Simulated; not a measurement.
# Preparing Rb2LiAlF6 (Fm-3m) as a host crystal, part 3 of 3

Before any defect goes in: Rb2LiAlF6 (Fm-3m) at rest, and how it screens a charge.

Plane-wave PAW DFT, PBEsol; relaxation of the host's cell and atoms; PAW set soft_1 (the session's first sound run).

So far, mean electronic dielectric tensor: step 3 (dielectric tensors of the host) 2.22.

## 7. Defect free supercell relaxed from displaced atoms

This step: plane-wave PAW DFT, PBEsol; relaxation of the defect-free supercell from random displacements, a test of the host's stability; PAW set soft_1.

pristine.rattled/input.yaml

```yaml
crystal:
  lattice:
    - [8.0677424689, 0.0, 0.0]
    - [0.0, 8.0677424689, 0.0]
    - [0.0, 0.0, 8.0677424689]
  atoms:
    - { symbol: Rb, position: [0.25, 0.25, 0.75] }
    - { symbol: Rb, position: [0.25, 0.75, 0.25] }
    - { symbol: Rb, position: [0.75, 0.25, 0.25] }
    - { symbol: Rb, position: [0.75, 0.75, 0.75] }
    - { symbol: Rb, position: [0.25, 0.25, 0.25] }
    - { symbol: Rb, position: [0.25, 0.75, 0.75] }
    - { symbol: Rb, position: [0.75, 0.25, 0.75] }
    - { symbol: Rb, position: [0.75, 0.75, 0.25] }
    - { symbol: Li, position: [0.0, 0.0, 0.5] }
    - { symbol: Li, position: [0.0, 0.5, 0.0] }
    - { symbol: Li, position: [0.5, 0.0, 0.0] }
    - { symbol: Li, position: [0.5, 0.5, 0.5] }
    - { symbol: Al, position: [0.0, 0.0, 0.0] }
    - { symbol: Al, position: [0.0, 0.5, 0.5] }
    - { symbol: Al, position: [0.5, 0.0, 0.5] }
    - { symbol: Al, position: [0.5, 0.5, 0.0] }
    - { symbol: F, position: [0.2279182518, 0.0, 0.0] }
    - { symbol: F, position: [0.2279182518, 0.5, 0.5] }
    - { symbol: F, position: [0.7279182518, 0.0, 0.5] }
    - { symbol: F, position: [0.7279182518, 0.5, 0.0] }
    - { symbol: F, position: [0.0, 0.0, 0.2279182518] }
    - { symbol: F, position: [0.0, 0.5, 0.7279182518] }
    - { symbol: F, position: [0.5, 0.0, 0.7279182518] }
    - { symbol: F, position: [0.5, 0.5, 0.2279182518] }
    - { symbol: F, position: [0.2720817482, 0.0, 0.5] }
    - { symbol: F, position: [0.2720817482, 0.5, 0.0] }
    - { symbol: F, position: [0.7720817482, 0.0, 0.0] }
    - { symbol: F, position: [0.7720817482, 0.5, 0.5] }
    - { symbol: F, position: [0.0, 0.2279182518, 0.0] }
    - { symbol: F, position: [0.0, 0.7279182518, 0.5] }
    - { symbol: F, position: [0.5, 0.2279182518, 0.5] }
    - { symbol: F, position: [0.5, 0.7279182518, 0.0] }
    - { symbol: F, position: [0.0, 0.2720817482, 0.5] }
    - { symbol: F, position: [0.0, 0.7720817482, 0.0] }
    - { symbol: F, position: [0.5, 0.2720817482, 0.0] }
    - { symbol: F, position: [0.5, 0.7720817482, 0.5] }
    - { symbol: F, position: [0.0, 0.0, 0.7720817482] }
    - { symbol: F, position: [0.0, 0.5, 0.2720817482] }
    - { symbol: F, position: [0.5, 0.0, 0.2720817482] }
    - { symbol: F, position: [0.5, 0.5, 0.7720817482] }
basis:
  ecutwfc: 420
  xc_grid: 2
hamiltonian:
  xc: pbesol
  pseudopotentials: { kind: paw, paw: { folder: soft_1 }, xc_functional: pbe }
kpoints:
  mp_grid: { grid: [1, 1, 1], shift: [0.25, 0.25, 0.25] }
scf:
  occupations: { method: fermi_dirac, width: 0.01 }
  max_iter: 80
output:
  forces: true
relax:
  f_tol: 0.01
  max_steps: 120
  random_displacement: { amplitude: 0.08, seed: 7265 }
checkpoint:
  write: "../pristine.rattled.run"
  compress: false
  write_wavefunctions: false
  write_every: 100000
```

Started as:

```bash
dft run input.yaml --threads 4 --pin off --max-ram 15073MiB --backend cpu --events-out ev --progress --plain --runs-dir out
```

Numbers of over 12 decimals in the logs are rounded to 6 here.

The log of the run:

```text
[...]
Crystal: 40 atoms, lattice volume = 525.117 Å³
Basis set: ecut = 420 eV, 10251 PW (Γ), exchange–correlation on 108×108×108 points (8 copies of the dense FFT grid, shifted against one another)
Bands: 172, of which v1, the nominal top of the filled ones, is band 132 counted from 1 (131 counted from 0)
Symmetry: 1 space group operations
k-points: 1
[...]
SCF iter   1: F=—  HF=-47937.500705 eV  |F-HF|=—  |Δ(HF+E_count)|=         —  Δρ=9.89e-2  dr2=5.71e1  ethr=3.10e-3  ⟨swp⟩=6.0  Hψ=743  notcnv=0  defer=19
[...]
SCF iter  10: F=-47916.775452 eV  HF=-47916.775452 eV  |F-HF|=4.06e-8  |Δ(HF+E_count)|=   5.17e-7  Δρ=7.34e-6  dr2=2.51e-7  ethr=9.47e-10  ⟨swp⟩=4.0  Hψ=442  notcnv=0
SCF 1 converged in 10 iterations: F = -47916.775452 eV  dr2 = 2.51e-7
[...]
relax step   1: F+E_penalty+E_count = -47916.77545212 eV  Δ(F+E_penalty+E_count) = +0.000e0 eV  max|allowed force component| = 2.084e0 eV/Å  Δτ_max = 0.0000 Å  (10 SCF iters, dr2 threshold 2.50e-6 eV, accepted)
[...]
relax step   2: F+E_penalty+E_count = -47917.17563920 eV  Δ(F+E_penalty+E_count) = -4.002e-1 eV  max|allowed force component| = 1.260e0 eV/Å  Δτ_max = 0.1948 Å  (6 SCF iters, dr2 threshold 1.00e-4 eV, accepted)
relax step   3: F+E_penalty+E_count = -47917.51284790 eV  Δ(F+E_penalty+E_count) = -3.372e-1 eV  max|allowed force component| = 7.009e-2 eV/Å  Δτ_max = 0.1151 Å  (6 SCF iters, dr2 threshold 9.92e-5 eV, accepted)
relax step   4: F+E_penalty+E_count = -47917.51580106 eV  Δ(F+E_penalty+E_count) = -2.953e-3 eV  max|allowed force component| = 7.331e-3 eV/Å  Δτ_max = 0.0456 Å  (6 SCF iters, dr2 threshold 3.07e-7 eV, accepted)
relax step   5: F+E_penalty+E_count = -47917.51580117 eV  Δ(F+E_penalty+E_count) = -1.119e-7 eV  max|allowed force component| = 7.273e-3 eV/Å  Δτ_max = 0.0000 Å  (3 SCF iters, accepted)
relax step   6: F+E_penalty+E_count = -47917.51606399 eV  Δ(F+E_penalty+E_count) = -2.628e-4 eV  max|allowed force component| = 1.492e-2 eV/Å  Δτ_max = 0.0181 Å  (6 SCF iters, accepted)
relax step   7: F+E_penalty+E_count = -47917.51617015 eV  Δ(F+E_penalty+E_count) = -1.062e-4 eV  max|allowed force component| = 5.106e-3 eV/Å  Δτ_max = 0.0153 Å  (6 SCF iters, dr2 threshold 2.19e-7 eV, accepted)
[...]
SCF iter   3: F=-47917.516170 eV  HF=-47917.516170 eV  |F-HF|=1.69e-8  |Δ(HF+E_count)|=   1.63e-8  Δρ=3.09e-6  dr2=4.81e-8  ethr=3.79e-11  ⟨swp⟩=3.0  Hψ=440  notcnv=0
SCF 8 converged in 3 iterations: F = -47917.516170 eV  dr2 = 4.81e-8
relax step   8: F+E_penalty+E_count = -47917.51617017 eV  Δ(F+E_penalty+E_count) = -1.324e-8 eV  max|allowed force component| = 5.103e-3 eV/Å  Δτ_max = 0.0000 Å  (3 SCF iters, accepted)
SCF converged after 3 iterations
Free energy (F): -47917.516170 eV
[...]
Internal energy: -47917.516170 eV  (E = F + TS)
E sigma→0 (E₀):  -47917.516170 eV
Fermi energy:    6.532370 eV
[...]
--- Forces (eV/Å), atoms counted from 1 ---
  atom   1  Rb     0.00016553     0.00091728     0.00057661
  atom   2  Rb     0.00042345     0.00059319     0.00037117
  atom   3  Rb     0.00064968    -0.00044054     0.00046670
  atom   4  Rb     0.00002479     0.00060305     0.00047541
  atom   5  Rb    -0.00058297    -0.00061722    -0.00045690
  atom   6  Rb    -0.00032871    -0.00028271    -0.00054876
  atom   7  Rb    -0.00031899    -0.00063045    -0.00056256
  atom   8  Rb    -0.00038427     0.00019163    -0.00051936
  atom   9  Li     0.00037564    -0.00228934    -0.00011599
  atom  10  Li    -0.00147013     0.00203915     0.00204686
  atom  11  Li    -0.00000215    -0.00205521    -0.00040206
  atom  12  Li     0.00092300     0.00242082    -0.00089297
  atom  13  Al    -0.00114568    -0.00436350     0.00189684
  atom  14  Al    -0.00124981     0.00375601    -0.00212595
  atom  15  Al     0.00084487    -0.00510778    -0.00039651
  atom  16  Al     0.00143142     0.00454970     0.00147780
  atom  17  F      0.00496725     0.00337296    -0.00127573
  atom  18  F      0.00177651    -0.00328112     0.00073793
  atom  19  F      0.00071920     0.00436875     0.00122193
  atom  20  F      0.00039978    -0.00386592    -0.00161032
  atom  21  F      0.00092758     0.00387737     0.00497360
  atom  22  F      0.00063362    -0.00321315     0.00222490
  atom  23  F      0.00009075     0.00472129     0.00169712
  atom  24  F     -0.00013334    -0.00450781     0.00213816
  atom  25  F     -0.00406582     0.00436627     0.00128290
  atom  26  F     -0.00223872    -0.00422183    -0.00184806
  atom  27  F     -0.00318247     0.00348119    -0.00163736
  atom  28  F     -0.00156290    -0.00294241     0.00116452
  atom  29  F      0.00047350     0.00312575    -0.00261409
  atom  30  F      0.00093365     0.00190310     0.00175480
  atom  31  F     -0.00008936    -0.00036231     0.00071702
  atom  32  F     -0.00056941     0.00253082    -0.00129508
  atom  33  F      0.00048615    -0.00159244     0.00133550
  atom  34  F      0.00006603    -0.00507138    -0.00192393
  atom  35  F     -0.00015021     0.00111981    -0.00107605
  atom  36  F      0.00012907    -0.00392479     0.00029204
  atom  37  F      0.00055130     0.00337836    -0.00314330
  atom  38  F      0.00061069    -0.00271324    -0.00267990
  atom  39  F     -0.00051778     0.00472886    -0.00269493
  atom  40  F      0.00044915    -0.00473620     0.00079960
  max |Σ_I F_I| component: 1.74e-4 eV/Å
--- Relaxed structure (8 steps of the walk, 8 accepted, 0 SCFs on fresh bases) ---
  F+E_penalty+E_count = -47917.51617017 eV   max|allowed force component| = 5.103e-3 eV/Å
  atoms:
    - { symbol: Rb, position: [0.249537, 0.250878, 0.751295] }
    - { symbol: Rb, position: [0.249763, 0.752515, 0.251602] }
    - { symbol: Rb, position: [0.749796, 0.254140, 0.251592] }
    - { symbol: Rb, position: [0.749512, 0.752499, 0.751887] }
    - { symbol: Rb, position: [0.249292, 0.252296, 0.251686] }
    - { symbol: Rb, position: [0.249586, 0.753917, 0.751384] }
    - { symbol: Rb, position: [0.749558, 0.252315, 0.751401] }
    - { symbol: Rb, position: [0.749319, 0.750675, 0.251090] }
    - { symbol: Li, position: [-0.003808, 0.001492, 0.498771] }
    - { symbol: Li, position: [0.002815, 0.502364, -0.001363] }
    - { symbol: Li, position: [0.501857, 0.003326, 0.004330] }
    - { symbol: Li, position: [0.497320, 0.502421, 0.504147] }
    - { symbol: Al, position: [-0.000999, 0.002392, 0.002127] }
    - { symbol: Al, position: [5.7273328587073856e-5, 0.502663, 0.502130] }
    - { symbol: Al, position: [0.500335, 0.002371, 0.500836] }
    - { symbol: Al, position: [0.498793, 0.502211, 0.000860] }
    - { symbol: F, position: [0.226701, 0.002407, 0.002391] }
    - { symbol: F, position: [0.228120, 0.502722, 0.502368] }
    - { symbol: F, position: [0.728483, 0.002227, 0.500560] }
    - { symbol: F, position: [0.726455, 0.502218, 0.000614] }
    - { symbol: F, position: [-0.001318, 0.002241, 0.230204] }
    - { symbol: F, position: [0.000317, 0.502713, 0.730231] }
    - { symbol: F, position: [0.500538, 0.002354, 0.728526] }
    - { symbol: F, position: [0.498555, 0.502246, 0.228561] }
    - { symbol: F, position: [0.272713, 0.002256, 0.500572] }
    - { symbol: F, position: [0.270667, 0.502266, 0.000657] }
    - { symbol: F, position: [0.770936, 0.002425, 0.002418] }
    - { symbol: F, position: [0.772315, 0.502722, 0.502381] }
    - { symbol: F, position: [-0.000829, 0.230295, 0.002029] }
    - { symbol: F, position: [-0.000177, 0.730639, 0.501941] }
    - { symbol: F, position: [0.500225, 0.230298, 0.500953] }
    - { symbol: F, position: [0.498897, 0.730049, 0.001022] }
    - { symbol: F, position: [-0.000122, 0.274818, 0.501995] }
    - { symbol: F, position: [-0.000789, 0.774507, 0.002017] }
    - { symbol: F, position: [0.498902, 0.274211, 0.001040] }
    - { symbol: F, position: [0.500245, 0.774472, 0.500993] }
    - { symbol: F, position: [-0.001276, 0.002305, 0.774445] }
    - { symbol: F, position: [0.000344, 0.502713, 0.274455] }
    - { symbol: F, position: [0.500591, 0.002375, 0.272739] }
    - { symbol: F, position: [0.498555, 0.502284, 0.772748] }
```

Elapsed: 25 s, on 4 threads of Arm Neoverse V1, shared host; peak memory 0.79 GiB.

Relaxation path:

```csv
step,energy less that of the first step (eV),largest force component (eV/Å)
1,0.0000,2.0835
2,-0.4002,1.2602
3,-0.7374,0.0701
4,-0.7403,0.0073
5,-0.7403,0.0073
6,-0.7406,0.0149
7,-0.7407,0.0051
8,-0.7407,0.0051
```

The atoms that moved most (Å, from the sites as typed, ahead of the random displacement, the mean shift of all atoms taken out):

```csv
atom,dx,dy,dz,length
Li9,-0.027,-0.007,-0.022,0.036
Li10,0.026,0.000,-0.023,0.035
Li11,0.019,0.007,0.023,0.030
Li12,-0.018,0.000,0.021,0.028
Rb8,-0.002,-0.014,-0.003,0.014
Rb3,0.002,0.014,0.001,0.014
Rb1,0.000,-0.012,-0.002,0.012
Rb6,0.000,0.012,-0.001,0.012
```

The relaxed structure:

```xyz
40
Lattice="8.0677 0.0000 0.0000 0.0000 8.0677 0.0000 0.0000 0.0000 8.0677" Properties=species:S:1:pos:R:3 pbc="T T T"
Rb    2.0132    2.0240    6.0613
Rb    2.0150    6.0711    2.0299
Rb    6.0492    2.0503    2.0298
Rb    6.0469    6.0710    6.0660
Rb    2.0112    2.0355    2.0305
Rb    2.0136    6.0824    6.0620
Rb    6.0472    2.0356    6.0621
Rb    6.0453    6.0563    2.0257
Li   -0.0307    0.0120    4.0240
Li    0.0227    4.0529   -0.0110
Li    4.0489    0.0268    0.0349
Li    4.0123    4.0534    4.0673
Al   -0.0081    0.0193    0.0172
Al    0.0005    4.0554    4.0511
Al    4.0366    0.0191    4.0406
Al    4.0241    4.0517    0.0069
F     1.8290    0.0194    0.0193
F     1.8404    4.0558    4.0530
F     5.8772    0.0180    4.0384
F     5.8609    4.0518    0.0050
F    -0.0106    0.0181    1.8572
F     0.0026    4.0558    5.8913
F     4.0382    0.0190    5.8776
F     4.0222    4.0520    1.8440
F     2.2002    0.0182    4.0385
F     2.1837    4.0521    0.0053
F     6.2197    0.0196    0.0195
F     6.2308    4.0558    4.0531
F    -0.0067    1.8580    0.0164
F    -0.0014    5.8946    4.0495
F     4.0357    1.8580    4.0416
F     4.0250    5.8898    0.0082
F    -0.0010    2.2172    4.0500
F    -0.0064    6.2485    0.0163
F     4.0250    2.2123    0.0084
F     4.0358    6.2482    4.0419
F    -0.0103    0.0186    6.2480
F     0.0028    4.0558    2.2142
F     4.0386    0.0192    2.2004
F     4.0222    4.0523    6.2343
```

The relaxation ends 19 meV an atom lower than the displaced start, with a largest force component of 0.0051 eV/Å.

## 8. Outcome

```yaml
primitive_cell_vectors_lengths: 5.705, 5.705, 5.705 Å
electronic_dielectric_constant: 2.22
static_dielectric_constant: 10.83
gap_on_the_k_mesh_of_the_response_run_pbesol: 7.52 eV
supercell_relaxed_in_its_symmetry_less_the_displaced_and_relaxed_one: 0.000 eV
energy_an_atom_at_one_point_at_less_that_on_the_dense_mesh: 0.000 eV
```

Step 7: The energy fell by 0.741 eV from the randomly displaced start; against the sites as typed, Li9 ends farthest off, by 0.04 Å, once the mean shift is taken out. The displaced cell ends within 0.01 eV of the symmetric one relaxed in its symmetry, so no lower structure shows in this supercell. The k-mesh can miss the band edges, so this gap is an upper bound at this level. All at zero temperature.

[Logs are printed without paths, hosts, clocks, repeated set-up lines and the standing remarks that a program may print on its own settings, such as how far it seeks lower states.]

[Hosts, paths, dates, database ids (printed as entryN), source tags and the programs' standing remarks are cut or masked in the printed files.]

[Runs of the host that timed out are not shown.]

[For some hosts the program warned that the k-mesh of the response run may be too coarse for force constants and the static dielectric constant; such warnings are not always shown.]
